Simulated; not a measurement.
# HfO2 (Fm-3m): zone-centre modes under pressure, part 2 of 3

Aim: how do the optical modes of HfO2 (Fm-3m) move with volume?

DFT PBEsol, scalar-relativistic, plane waves, PAW; PAW set soft_1.

So far. Step 4 (Tight relaxation): The forces vanish by symmetry and the pressure is 0.002 GPa, within the tolerances set. The cell now holds 10.70 Å³/atom.

## 5. Zone-centre response at rest

The modes at rest are the reference of the series, and the response to a field gives the dielectric tensor and the Born charges.

Input file input.yaml:

```yaml
crystal:
  lattice:
    - [0.0, 2.5222544504, 2.5222544504]
    - [2.5222544504, 0.0, 2.5222544504]
    - [2.5222544504, 2.5222544504, 0.0]
  atoms:
    - { symbol: O, position: [0.25, 0.25, 0.25] }
    - { symbol: O, position: [0.75, 0.75, 0.75] }
    - { symbol: Hf, position: [0.0, 0.0, 0.0] }
kpoints:
  mp_grid: { grid: [8, 8, 8] }
hamiltonian:
  xc: pbesol
  pseudopotentials: { kind: paw, paw: { folder: soft_1 }, xc_functional: pbe }
scf:
  occupations: { method: fixed }
output:
  eigenvalues: true
phonons:
  method: dfpt
  dielectric: true
  rigid_motions: translations
  raman: true
```

The run is started by

```
> dft run input.yaml --threads 4 --pin off --max-ram 10240MiB --backend cpu --events-out ev --progress --plain --runs-dir out
```

Numbers of over 12 decimals in the logs are rounded to 6 here.

Log:

```text
[...]
Crystal: 3 atoms, lattice volume = 32.092 Å³
Basis set: ecut = 420 eV, 609 PW (Γ), exchange–correlation on 48×48×48 points (8 copies of the dense FFT grid, shifted against one another)
Bands: 23, of which v1, the nominal top of the filled ones, is band 19 counted from 1 (18 counted from 0)
Symmetry: 48 space group operations
k-points: 95 of 512 (irreducible under 4 space group operations, time reversal used)
[...]
SCF iter   1: F=—  HF=-16726.434858 eV  |F-HF|=—  |Δ(HF+E_count)|=         —  Δρ=9.04e-2  dr2=1.92e0  ethr=3.10e-3  ⟨swp⟩=4.2  Hψ=7191  notcnv=0  defer=183
[...]
SCF iter  10: F=-16725.850658 eV  HF=-16725.850658 eV  |F-HF|=3.64e-12  |Δ(HF+E_count)|=  7.28e-12  Δρ=3.91e-8  dr2=2.99e-13  ethr=1.00e-12  ⟨swp⟩=6.3  Hψ=10938  notcnv=0
SCF 1 converged in 10 iterations: F = -16725.850658 eV  dr2 = 2.99e-13
[...]
DFPT response loops at Γ: preconditioner auto → none (the input reference at scf.mixing.eps_inf says where Resta's filter doesn't serve); β = 0.50; Broyden in place of MSR1
── the response to a field inside a basis, on 10×10×10 k-points: an SCF that follows is theirs, and a resumed run solves both again ──
Bands: 20, of which v1, the nominal top of the filled ones, is band 19 counted from 1 (18 counted from 0)
k-points: 110 of 1000 (irreducible under 12 space group operations)
[...]
Eigensolver: Dense (110 Hₖ)
SCF iter   1: F=—  HF=-16725.850416 eV  |F-HF|=—  |Δ(HF+E_count)|=         —  Δρ=4.52e-4  dr2=1.01e-5  ethr=1.00e-1
[...]
SCF iter   6: F=-16725.850405 eV  HF=-16725.850405 eV  |F-HF|=4.00e-11  |Δ(HF+E_count)|=   5.10e-9  Δρ=7.99e-7  dr2=9.98e-11  ethr=2.62e-11
SCF 1 converged in 6 iterations: F = -16725.850405 eV  dr2 = 9.98e-11
[...]
SCF converged after 10 iterations
Free energy (F): -16725.850658 eV
[...]
Internal energy: -16725.850658 eV  (E = F + TS)
E sigma→0 (E₀):  -16725.850658 eV
Fermi energy:    14.968269 eV
[...]
--- Band table (eV; the first three rows and the last of 95) ---
  k-point 0: bands = [... 15 lower, 9.4160, 14.3343, 14.3343, 14.3343, 18.7760, 18.7760, 20.6746, 25.5706]
  k-point 1: bands = [... 15 lower, 9.8688, 13.8622, 14.0325, 14.0325, 19.0822, 19.0822, 21.2893, 24.8262]
  k-point 2: bands = [... 15 lower, 10.8976, 12.9268, 13.4935, 13.4935, 19.5348, 19.5348, 21.9327, 24.2584]
  k-point 94: bands = [... 15 lower, 12.3103, 12.3103, 13.4790, 14.7536, 19.7374, 20.1012, 22.1286, 22.1286]
--- Phonons (Γ-DFPT): 2 representative perturbations + reference, on 95 of 512 k-points (Σ response iterations 9) ---
  k mesh reduced under 4 symmetry operations, with k and −k counted as one. Each operation leaves every solved perturbation unchanged. A smaller set is not considered because the run solves the response to a homogeneous field
  ASR residual: 1.471e-5 → 0.000e0 eV/Å²; symmetrization residual: 5.545e-7 eV/Å²
  ASR residual per site (eV/Å²): 1.47e-5 1.47e-5 6.42e-6
  Γ frequencies (cm⁻¹): 0.00 0.00 0.00 236.31 236.31 236.31 580.25 580.25 580.25
  ε∞ (high-frequency dielectric tensor):
        5.379543     0.000000    -0.000000
        0.000000     5.379543     0.000000
        0.000000     0.000000     5.379543
  ε⁰ (static dielectric tensor: ions relaxed, cell fixed):
       36.696777    -0.000000     0.000000
       -0.000000    36.696777     0.000000
        0.000000     0.000000    36.696777
  ε⁰ − ε∞ (ionic part):
       31.317233    -0.000000     0.000000
       -0.000000    31.317233     0.000000
        0.000000     0.000000    31.317233
  softest optical mode at Γ: 236.31 cm⁻¹; the repairs (sum rule, projections) moved no ω² at Γ by more than (0.58 cm⁻¹)²
  Born effective charges Z* (e; rows j = field, columns β = displacement):
    site 0:
        -2.78159    0.00000   -0.00000
        -0.00000   -2.78159   -0.00000
        -0.00000    0.00000   -2.78159
    site 1:
        -2.78159    0.00000    0.00000
         0.00000   -2.78159   -0.00000
         0.00000    0.00000   -2.78159
    site 2:
         5.56318   -0.00000   -0.00000
         0.00000    5.56318    0.00000
        -0.00000   -0.00000    5.56318
  Z* charge neutrality: 9.249e-6 e pre-enforcement
  k-mesh period / interband length: 28.5 Å / 1.37 Å = 20.90 at k = (0.0000, 0.0000, 0.0000), direct gap 4.442 eV — 14 or more, which is no proof of convergence
  Raman tensors (in the event stream and the table raman_tensors.tsv): an entry may err by 5.2e-3 Å², one of the second-order susceptibility by 1.2e-19 pm/V (basis, points and sum rule); their sum over the sites missed zero by 8.882e-16 Å² ahead of its enforcement
  optical modes at Γ without the LO–TO term, one row a degenerate level:
      ω (cm⁻¹)  modes    IR ((D/Å)²/amu)  static Raman (Å⁴/amu)  depolarisation
        236.31      3            78.9444                 0.0000               —
        580.25      3             0.0000                53.0559           0.750
  optical modes at Γ + LO–TO along q̂ = [1.0000, 0.0000, 0.0000]:
      ω (cm⁻¹)  modes    IR ((D/Å)²/amu)  static Raman (Å⁴/amu)  depolarisation
        236.31      2            52.6296                 0.0000               —
        580.25      3             0.0000                53.0559           0.750
        617.21      1            26.3148                 0.0000               —
  optical modes at Γ + LO–TO along q̂ = [0.0000, 1.0000, 0.0000]:
      ω (cm⁻¹)  modes    IR ((D/Å)²/amu)  static Raman (Å⁴/amu)  depolarisation
        236.31      2            52.6296                 0.0000               —
        580.25      3             0.0000                53.0559           0.750
        617.21      1            26.3148                 0.0000               —
  optical modes at Γ + LO–TO along q̂ = [0.0000, 0.0000, 1.0000]:
      ω (cm⁻¹)  modes    IR ((D/Å)²/amu)  static Raman (Å⁴/amu)  depolarisation
        236.31      2            52.6296                 0.0000               —
        580.25      3             0.0000                53.0559           0.750
        617.21      1            26.3148                 0.0000               —
```

Wall time 2.4 min (4 threads of AMD EPYC 7B13 (Zen 3), shared host); peak memory 1.5 GiB.

This step gave:

```
sum-rule residual before enforcement                    : 1.47e-5 eV/Å²
miss of the charge sum rule                             : 9.25e-6 e
point group                                             : m-3m
highest optical mode at the zone centre (no LO-TO term) : 580.2 cm⁻¹
lowest optical zone-centre mode                         : 236.3 cm⁻¹
mean high-frequency dielectric constant                 : 5.380
largest Born charge (third of the trace)                : 5.563 e
mean static dielectric constant                         : 36.70
top of the zone-centre spectrum with the field          : 617.2 cm⁻¹
```

Without the LO-TO term. Patterns of degenerate modes are one choice out of their space. The modes at Γ (shares of kinetic energy by element, %):

| mode | frequency (cm⁻¹) | symmetry | O % | Hf % |
| --- | --- | --- | --- | --- |
| 1 | 0.0 | acoustic | 15 | 85 |
| 2 | 0.0 | acoustic | 15 | 85 |
| 3 | 0.0 | acoustic | 15 | 85 |
| 4 | 236.3 | T1u | 85 | 15 |
| 5 | 236.3 | T1u | 85 | 15 |
| 6 | 236.3 | T1u | 85 | 15 |
| 7 | 580.2 | T2g | 100 | 0 |
| 8 | 580.2 | T2g | 100 | 0 |
| 9 | 580.2 | T2g | 100 | 0 |

Displacements in mode 4 (236.3 cm⁻¹), the largest set to 1:
```
O1   0.11 -0.06  1.00
O2   0.11 -0.06  1.00
Hf3 -0.02  0.01 -0.18
```

Displacements in mode 7 (580.2 cm⁻¹), the largest set to 1:
```
O1   0.00 -0.01 -1.00
O2   0.00  0.01  1.00
Hf3  0.00  0.00  0.00
```

Optical modes at the zone centre, without and with the macroscopic field of the longitudinal modes; each column is sorted by frequency, so a row need not hold one and the same mode. Modes with and without the field, by row:

| rank among optical modes | no field (cm⁻¹) | q along (1, 0, 0) (cm⁻¹) |
| --- | --- | --- |
| 1 | 236.3 | 236.3 |
| 2 | 236.3 | 236.3 |
| 3 | 236.3 | 580.2 |
| 4 | 580.2 | 580.2 |
| 5 | 580.2 | 580.2 |
| 6 | 580.2 | 617.2 |

Born charge (rows field, columns displacement) (e), principal values of the symmetric part by kind of site:

| atom | atoms with these values | low | middle | high | mean |
| --- | --- | --- | --- | --- | --- |
| O1 | 2 | -2.78 | -2.78 | -2.78 | -2.78 |
| Hf3 | 1 | 5.56 | 5.56 | 5.56 | 5.56 |

In full for Hf3:

```
5.56 0.00 0.00
0.00 5.56 0.00
0.00 0.00 5.56
```

High-frequency dielectric tensor:

```
5.38 0.00 0.00
0.00 5.38 0.00
0.00 0.00 5.38
```

Static dielectric tensor (ions relaxed, fixed cell):

```
36.70  0.00  0.00
 0.00 36.70  0.00
 0.00  0.00 36.70
```

Transverse modes. Infrared lines, with heights relative to the strongest:

| position (cm⁻¹) | label | relative intensity |
| --- | --- | --- |
| 236 | T1u | 100 |
| 580 | T2g | 0.0 |

Activity x (w_L - w)^4 (n + 1)/w, 532 nm, 300 K; modes without the macroscopic field alone. Raman lines, with heights relative to the strongest:

| position (cm⁻¹) | label | relative intensity |
| --- | --- | --- |
| 236 | T1u | 0.0 |
| 580 | T2g | 100 |

Before it was imposed, the acoustic sum rule was missed by 1.5e-5 eV/Å² and the charge sum rule by 9.2e-6 e. Small misses are needed for a sound result but don't prove that mesh and cutoff are converged. The lowest optical mode is real, 236 cm⁻¹.

## 6. Ground state of a member: 1.06 times the volume at rest

The cell is set to 1.06 times the volume at rest; symmetry leaves nothing else free, so this is a single point.

input.yaml, the sections that differ from step 5:

```yaml
crystal:
  lattice:
    - [0.0, 2.571722979, 2.571722979]
    - [2.571722979, 0.0, 2.571722979]
    - [2.571722979, 2.571722979, 0.0]
  atoms:
    - { symbol: O, position: [0.25, 0.25, 0.25] }
    - { symbol: O, position: [0.75, 0.75, 0.75] }
    - { symbol: Hf, position: [0.0, 0.0, 0.0] }
output:
  forces: true
  stress: true
  eigenvalues: true
# kpoints, hamiltonian, scf: as in step 5
# phonons: removed
```

Log:

```text
[...]
Crystal: 3 atoms, lattice volume = 34.018 Å³
Basis set: ecut = 420 eV, 645 PW (Γ), exchange–correlation on 50×50×50 points (8 copies of the dense FFT grid, shifted against one another)
Bands: 23, of which v1, the nominal top of the filled ones, is band 19 counted from 1 (18 counted from 0)
Symmetry: 48 space group operations
[...]
k-points: 29 of 512
[...]
SCF iter   1: F=—  HF=-16726.339804 eV  |F-HF|=—  |Δ(HF+E_count)|=         —  Δρ=9.08e-2  dr2=2.00e0  ethr=3.10e-3  ⟨swp⟩=4.0  Hψ=2177  notcnv=0  defer=57
[...]
SCF iter   8: F=-16725.764486 eV  HF=-16725.764486 eV  |F-HF|=1.30e-9  |Δ(HF+E_count)|=   1.64e-7  Δρ=4.24e-6  dr2=2.49e-9  ethr=2.63e-10  ⟨swp⟩=7.0  Hψ=3465  notcnv=0
SCF 1 converged in 8 iterations: F = -16725.764486 eV  dr2 = 2.49e-9
[...]
SCF converged after 8 iterations
Free energy (F): -16725.764486 eV
[...]
Internal energy: -16725.764486 eV  (E = F + TS)
E sigma→0 (E₀):  -16725.764486 eV
Fermi energy:    13.865177 eV
[...]
--- Stress (GPa, compression-positive) ---
      -13.630714       0.000000       0.000000
        0.000000     -13.630714      -0.000000
       -0.000000      -0.000000     -13.630714
  P = ⅓ Tr σ = -13.6307 GPa (-136.307 kbar)
--- Band table (eV; the first three rows and the last of 29) ---
  k-point 0: bands = [... 15 lower, 8.6805, 13.2592, 13.2592, 13.2592, 17.5511, 17.5511, 19.1259, 23.7604]
  k-point 1: bands = [... 15 lower, 9.0811, 12.7896, 12.9827, 12.9827, 17.8217, 17.8217, 19.7481, 23.1003]
  k-point 2: bands = [... 15 lower, 10.0088, 11.8745, 12.4738, 12.4738, 18.2253, 18.2253, 20.4656, 22.5577]
  k-point 28: bands = [... 15 lower, 11.3375, 11.3375, 12.4750, 13.6659, 18.4248, 18.7404, 20.5337, 20.5337]
```

It took 0.9 s on 4 threads; peak memory 0.35 GiB; 2.1 s of CPU time.

This step gave:

* pressure: -13.63 GPa
* gap on the k-mesh: 3.551 eV
* volume per atom: 11.34 Å³

The forces vanish by symmetry, at a pressure of -13.63 GPa.

## 7. Zone-centre modes of the member: 1.06 times the volume at rest

The zone-centre modes follow for 1.06 times the volume at rest, with the response to a field.

input.yaml, as its differences from that of step 6:

```diff
@@ -17,4 +17,6 @@
 output:
-  forces: true
-  stress: true
   eigenvalues: true
+phonons:
+  method: dfpt
+  dielectric: true
+  rigid_motions: translations
```

Log:

```text
[...]
Crystal: 3 atoms, lattice volume = 34.018 Å³
Basis set: ecut = 420 eV, 645 PW (Γ), exchange–correlation on 50×50×50 points (8 copies of the dense FFT grid, shifted against one another)
Bands: 23, of which v1, the nominal top of the filled ones, is band 19 counted from 1 (18 counted from 0)
Symmetry: 48 space group operations
k-points: 95 of 512 (irreducible under 4 space group operations, time reversal used)
[...]
SCF iter   1: F=—  HF=-16726.339933 eV  |F-HF|=—  |Δ(HF+E_count)|=         —  Δρ=9.08e-2  dr2=2.00e0  ethr=3.10e-3  ⟨swp⟩=4.0  Hψ=7124  notcnv=0  defer=189
[...]
SCF iter  10: F=-16725.764486 eV  HF=-16725.764486 eV  |F-HF|=2.18e-11  |Δ(HF+E_count)|=  5.82e-11  Δρ=3.51e-7  dr2=2.28e-11  ethr=1.00e-12  ⟨swp⟩=7.3  Hψ=12952  notcnv=0
SCF 1 converged in 10 iterations: F = -16725.764486 eV  dr2 = 2.28e-11
[...]
SCF converged after 10 iterations
Free energy (F): -16725.764486 eV
[...]
Internal energy: -16725.764486 eV  (E = F + TS)
E sigma→0 (E₀):  -16725.764486 eV
Fermi energy:    13.865198 eV
[...]
--- Band table (eV; the first three rows and the last of 95) ---
  k-point 0: bands = [... 15 lower, 8.6805, 13.2592, 13.2592, 13.2592, 17.5511, 17.5511, 19.1260, 23.7604]
  k-point 1: bands = [... 15 lower, 9.0811, 12.7896, 12.9827, 12.9827, 17.8217, 17.8217, 19.7482, 23.1003]
  k-point 2: bands = [... 15 lower, 10.0088, 11.8745, 12.4738, 12.4738, 18.2253, 18.2253, 20.4657, 22.5577]
  k-point 94: bands = [... 15 lower, 11.3375, 11.3375, 12.4750, 13.6659, 18.4248, 18.7405, 20.5338, 20.5338]
[...]
ASR residual: 1.306e-4 → 0.000e0 eV/Å²; symmetrization residual: 4.958e-6 eV/Å²
  ASR residual per site (eV/Å²): 1.31e-4 1.31e-4 6.02e-6
  Γ frequencies (cm⁻¹): 0.00 0.00 0.00 172.89 172.89 172.89 530.77 530.77 530.77
  ε∞ (high-frequency dielectric tensor):
        5.417925     0.000000    -0.000000
        0.000000     5.417925     0.000000
        0.000000     0.000000     5.417925
  ε⁰ (static dielectric tensor: ions relaxed, cell fixed):
       60.216797     0.000000    -0.000000
        0.000000    60.216797     0.000000
       -0.000000     0.000000    60.216797
  ε⁰ − ε∞ (ionic part):
       54.798871     0.000000    -0.000000
        0.000000    54.798871     0.000000
       -0.000000     0.000000    54.798871
[...]
Born effective charges Z* (e; rows j = field, columns β = displacement):
    site 0:
        -2.77147    0.00000   -0.00000
        -0.00000   -2.77147   -0.00000
         0.00000    0.00000   -2.77147
    site 1:
        -2.77147    0.00000   -0.00000
        -0.00000   -2.77147   -0.00000
        -0.00000    0.00000   -2.77147
    site 2:
         5.54294   -0.00000    0.00000
         0.00000    5.54294    0.00000
        -0.00000   -0.00000    5.54294
  Z* charge neutrality: 2.571e-5 e pre-enforcement
[...]
optical modes at Γ without the LO–TO term, one row a degenerate level:
      ω (cm⁻¹)  modes    IR ((D/Å)²/amu)
        172.89      3            78.3711
        530.77      3             0.0000
  optical modes at Γ + LO–TO along q̂ = [1.0000, 0.0000, 0.0000]:
      ω (cm⁻¹)  modes    IR ((D/Å)²/amu)
        172.89      2            52.2474
        530.77      3             0.0000
        576.37      1            26.1237
  optical modes at Γ + LO–TO along q̂ = [0.0000, 1.0000, 0.0000]:
      ω (cm⁻¹)  modes    IR ((D/Å)²/amu)
        172.89      2            52.2474
        530.77      3             0.0000
        576.37      1            26.1237
  optical modes at Γ + LO–TO along q̂ = [0.0000, 0.0000, 1.0000]:
      ω (cm⁻¹)  modes    IR ((D/Å)²/amu)
        172.89      2            52.2474
        530.77      3             0.0000
        576.37      1            26.1237
```

Run time: 12 s. Hardware: 4 threads; peak memory 0.63 GiB.

This step gave:

```yaml
sum_rule_residual_before_enforcement: 1.31e-4 eV/Å²
miss_of_the_charge_sum_rule: 2.57e-5 e
highest_optical_mode_at_the_zone_centre_no_lo_to_term: 530.8 cm⁻¹
lowest_optical_zone_centre_mode: 172.9 cm⁻¹
mean_high_frequency_dielectric_constant: 5.418
largest_born_charge_third_of_the_trace: 5.543 e
mean_static_dielectric_constant: 60.22
top_of_the_zone_centre_spectrum_with_the_field: 576.4 cm⁻¹
```

Without the LO-TO term. Patterns of degenerate modes are one choice out of their space. Modes at Γ, with each element's share of the kinetic energy:

| mode | frequency (cm⁻¹) | symmetry | O % | Hf % |
| --- | --- | --- | --- | --- |
| 1 | 0.0 | acoustic | 15 | 85 |
| 2 | 0.0 | acoustic | 15 | 85 |
| 3 | 0.0 | acoustic | 15 | 85 |
| 4 | 172.9 | T1u | 85 | 15 |
| 5 | 172.9 | T1u | 85 | 15 |
| 6 | 172.9 | T1u | 85 | 15 |
| 7 | 530.8 | T2g | 100 | 0 |
| 8 | 530.8 | T2g | 100 | 0 |
| 9 | 530.8 | T2g | 100 | 0 |

Displacements in mode 6 (172.9 cm⁻¹), the largest set to 1:
```
O1   0.06  0.19  1.00
O2   0.06  0.19  1.00
Hf3 -0.01 -0.03 -0.18
```

Displacements in mode 8 (530.8 cm⁻¹), the largest set to 1:
```
O1   0.00 -0.04  1.00
O2   0.00  0.04 -1.00
Hf3  0.00  0.00  0.00
```

Transverse modes. Infrared lines, with heights relative to the strongest:

| position (cm⁻¹) | label | relative intensity |
| --- | --- | --- |
| 173 | T1u | 100 |
| 531 | T2g | 0.0 |

Without the LO-TO term the lowest optical mode is real, 173 cm⁻¹, and the highest lies at 530.8 cm⁻¹.

For the mean static dielectric tensor (ions relaxed, fixed cell), step 5 gave 36.7; this run, with volume ratio 1.06, gives 60.2 (+64 %).

## 8. Ground state of a member: 0.9 times the volume at rest

The cell is set to 0.9 times the volume at rest; symmetry leaves nothing else free, so this is a single point.

input.yaml, the sections that differ from step 7:

```yaml
crystal:
  lattice:
    - [0.0, 2.4352098971, 2.4352098971]
    - [2.4352098971, 0.0, 2.4352098971]
    - [2.4352098971, 2.4352098971, 0.0]
  atoms:
    - { symbol: O, position: [0.25, 0.25, 0.25] }
    - { symbol: O, position: [0.75, 0.75, 0.75] }
    - { symbol: Hf, position: [0.0, 0.0, 0.0] }
output:
  forces: true
  stress: true
  eigenvalues: true
# kpoints, hamiltonian, scf: as in step 7
# phonons: removed
```

Log:

```text
[...]
Crystal: 3 atoms, lattice volume = 28.883 Å³
Basis set: ecut = 420 eV, 537 PW (Γ), exchange–correlation on 48×48×48 points (8 copies of the dense FFT grid, shifted against one another)
Bands: 23, of which v1, the nominal top of the filled ones, is band 19 counted from 1 (18 counted from 0)
Symmetry: 48 space group operations
[...]
k-points: 29 of 512
[...]
--- Band table (eV; the first three rows and the last of 29) ---
  k-point 0: bands = [... 15 lower, 10.8417, 16.4363, 16.4363, 16.4363, 21.1152, 21.1152, 23.6365, 29.0918]
  k-point 1: bands = [... 15 lower, 11.4136, 15.9609, 16.0845, 16.0845, 21.4980, 21.4980, 24.2300, 28.1569]
  k-point 2: bands = [... 15 lower, 12.6570, 14.9953, 15.4878, 15.4878, 22.0542, 22.0542, 24.7102, 27.5478]
  k-point 28: bands = [... 15 lower, 14.2282, 14.2282, 15.4296, 16.8765, 22.2671, 22.7183, 25.2244, 25.2244]
[key lines of the parts left out:]
SCF converged after 8 iterations
Free energy (F): -16725.532495 eV
Fermi energy:    17.127767 eV
P = ⅓ Tr σ = 34.8030 GPa (348.030 kbar)
```

Elapsed: 0.6 s, on 4 threads; peak memory 0.34 GiB.

This step gave:

```
pressure          : 34.80 GPa
gap on the k-mesh : 3.920 eV
volume per atom   : 9.628 Å³
```

The forces vanish by symmetry, at a pressure of 34.80 GPa.

[end of part 2 of 3]

[Logs are printed without paths, hosts, clocks, repeated set-up lines and the standing remarks that a program may print on its own settings, such as how far it seeks lower states.]

[Hosts, paths, dates, database ids (printed as entryN), source tags and the programs' standing remarks are cut or masked in the printed files.]
